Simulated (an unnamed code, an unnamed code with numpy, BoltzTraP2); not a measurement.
# Carriers in K2Te, part 3 of 3

Wanted: the gap, valleys, effective masses and constant-relaxation-time transport of K2Te.

unnamed code; DFT LDA, scalar-relativistic, plane waves, PAW.

So far, gap on the ground-state mesh (eV): step 2 (a first look on a coarse mesh) 1.96; step 3 (relaxing the structure) 2.14; step 5 (tighter thresholds) 2.15; step 6 (bands over the whole zone) 2.14; step 9 (curvature at the band edges) 2.14. Also hole density-of-states mass at 300 K (m_e): step 10 (Boltzmann transport at constant relaxation time) 46.4.

The database entry behind the starting cell differs from later determinations by our own check (0.1 to 0.3 % short, probably kX units), so it need not match the best structure at ambient conditions.

## Step 11: The same bands in BoltzTraP2 (continued)

Resolved: 1.6 or more steps of the interpolation mesh to the thermal or Fermi wavevector, and some 400 points in the thermal shell; interpolated between the rows of .condtens and .halltens to the stated doping; x, y and z agree. Transport, by row:

```
T (K)  doping (cm^-3, + holes)  mu - E_VBM (eV)  S x (uV/K)  sigma/tau x (1/(Ω m s))  kappa_e/tau x (W/(m K s))  R_H xyz, B along z (cm³/C)  resolved by the mesh
  250                 -1.00e21             3.03       -29.5                  5.75e19                    3.22e14                    -0.00598                   yes
  250                 -3.00e20            2.642        -9.7                  2.32e19                    1.26e14                     -0.0201                    no
  250                 -1.00e20            2.401       -20.5                  8.47e18                    5.20e13                     -0.0632                    no
  250                 -3.00e19            2.264       -79.8                  2.77e18                    1.49e13                      -0.208                    no
  250                 -1.00e19            2.196      -125.2                  9.52e17                    4.81e12                      -0.627                    no
  250                 -1.00e18            2.125      -306.7                  9.83e16                    4.41e11                       -6.19                    no
  250                  1.00e18           0.1908       917.9                  1.54e15                     5.54e9                        26.4                   yes
  250                  1.00e19           0.1411       719.8                  1.54e16                    5.65e10                        2.64                   yes
  250                  3.00e19           0.1174       625.2                  4.61e16                    1.70e11                        0.88                   yes
  250                  1.00e20           0.0914       521.5                  1.54e17                    5.68e11                       0.265                   yes
  250                  3.00e20           0.0674       426.9                  4.60e17                    1.71e12                       0.089                   yes
  250                  1.00e21           0.0402       323.3                  1.53e18                    5.79e12                      0.0275                   yes
  500                 -1.00e21            3.011       -39.2                  5.38e19                    7.03e14                    -0.00641                   yes
  500                 -3.00e20            2.639       -33.4                  2.21e19                    2.63e14                     -0.0209                   yes
  500                 -1.00e20            2.396       -66.7                  8.47e18                    9.63e13                     -0.0624                    no
  500                 -3.00e19             2.25      -132.4                  2.71e18                    2.79e13                      -0.209                    no
  500                 -1.00e19            2.171      -208.3                  9.19e17                    9.12e12                      -0.632                    no
  500                 -1.00e18            2.056      -397.2                  9.35e16                    8.82e11                       -6.29                    no
  500                  1.00e18           0.4014         961                  1.74e15                    1.08e10                        25.5                   yes
  500                  1.00e19           0.3021       762.7                  1.74e16                    1.09e11                        2.55                   yes
  500                  3.00e19           0.2548       668.1                  5.21e16                    3.28e11                        0.85                   yes
  500                  1.00e20           0.2027       564.3                  1.74e17                    1.10e12                       0.255                   yes
  500                  3.00e20           0.1549       469.4                  5.22e17                    3.30e12                      0.0849                   yes
  500                  1.00e21           0.1012       365.1                  1.75e18                    1.11e13                      0.0254                   yes
  750                 -1.00e21            2.986       -52.8                  5.24e19                    1.07e15                    -0.00655                   yes
  750                 -3.00e20            2.631         -53                  2.18e19                    3.88e14                     -0.0209                   yes
  750                 -1.00e20            2.385       -97.7                  8.33e18                    1.33e14                     -0.0624                    no
  750                 -3.00e19            2.227      -174.9                  2.65e18                    3.89e13                      -0.209                    no
  750                 -1.00e19             2.13      -259.3                  8.97e17                    1.28e13                      -0.629                   yes
  750                 -1.00e18            1.969      -452.4                  9.06e16                    1.26e12                       -6.29                   yes
  750                  1.00e18           0.6161       970.4                  1.93e15                    1.43e10                        19.3                   yes
  750                  1.00e19           0.4672       772.2                  1.93e16                    1.45e11                        1.93                   yes
  750                  3.00e19           0.3962       677.5                  5.78e16                    4.35e11                       0.642                   yes
  750                  1.00e20           0.3181       573.7                  1.93e17                    1.45e12                       0.192                   yes
  750                  3.00e20           0.2465       478.7                  5.80e17                    4.37e12                      0.0639                   yes
  750                  1.00e21           0.1664         374                  1.94e18                    1.47e13                      0.0189                   yes
```

## Step 12: Summary of results

| Item | Value |
| --- | --- |
| gap | 2.145 eV, indirect |
| valence-band maximum | Γ–K at 0.92 |
| conduction-band minimum | Γ |
| electron masses (mₑ) | 0.279, 0.279, 0.279 |
| hole masses (mₑ) | 3.04, 18.1, 22.8 |
| hole valleys | 12 |
| Seebeck coefficient at 300 K, n-type 1e19 cm⁻³ (x, y, z) | -151, -151, -151 µV/K |
| Seebeck coefficient at 300 K, p-type 1e19 cm⁻³ (x, y, z) | 735, 735, 735 µV/K |

In words: K2Te has an indirect gap of 2.14 eV at this level, from Γ–K at 0.92 to Γ, with conductivity masses of 0.28 mₑ (from the curvature) for electrons and 7.0 mₑ for holes. The conduction valley is nearly isotropic. At 1e20 cm⁻³ and 300 K the power factor over τ is larger for holes, by a factor of 3.1; equal relaxation times are assumed, which favours heavy bands. Between 1e17 and 1e18 cm⁻³ the Seebeck coefficient of holes falls by 198 µV/K, the (k/e) ln 10 = 198 µV/K a decade of a non-degenerate gas. At 300 K and 1e18 cm⁻³ the holes give a Lorenz number of 1.47e-8 V²/K², against 1.86e-8 for one parabolic band: bands that are flat along one direction or narrow against kT pull it down (1.49e-8 in two dimensions). Holes this heavy tend to trap themselves as small polarons, for which band transport fails. Semilocal functionals usually give gaps that are too small, and light masses that are too light along with them. Spin–orbit coupling is left out, which can shift and split bands of the heavier elements. A valley off the symmetry points is so flat that its masses mean little at room temperature.

Wall times in the study that this comes from, which may hold more runs than are used here (LDA, K2Te, 3 atoms), all on 2 threads of Intel Xeon 6975P-C (Granite Rapids), shared host:

| program | run | k-mesh | cutoff | dense mesh | runs | wall time |
| --- | --- | --- | --- | --- | --- | --- |
| unnamed code | SCF | 4×4×4 | 420 eV | – | 1 | 1.4 s |
| unnamed code | cell relaxation | 6×6×6 | 420 eV | – | 3 | 1.5 to 3.8 s each |
| unnamed code | SCF, dense-mesh levels and bands, from a saved state | 6×6×6 | 420 eV | 12×12×12 | 1 | 3.4 s |
| unnamed code | SCF and states at listed k-points, from a saved state | 6×6×6 | 420 eV | – | 3 | 1.1 to 4.4 s each |
| BoltzTraP2 | BoltzTraP2 interpolation and integration | – | – | 12×12×12 | 1 | 2.9 s |

[Launcher and loader lines and one remark on files are left out of these logs.]

[Logs are printed without paths, hosts, clocks, repeated set-up lines and the standing remarks that a program may print on its own settings, such as how far it seeks lower states.]

[Hosts, paths, dates, database ids (printed as entryN), source tags and the programs' standing remarks are cut or masked in the printed files.]
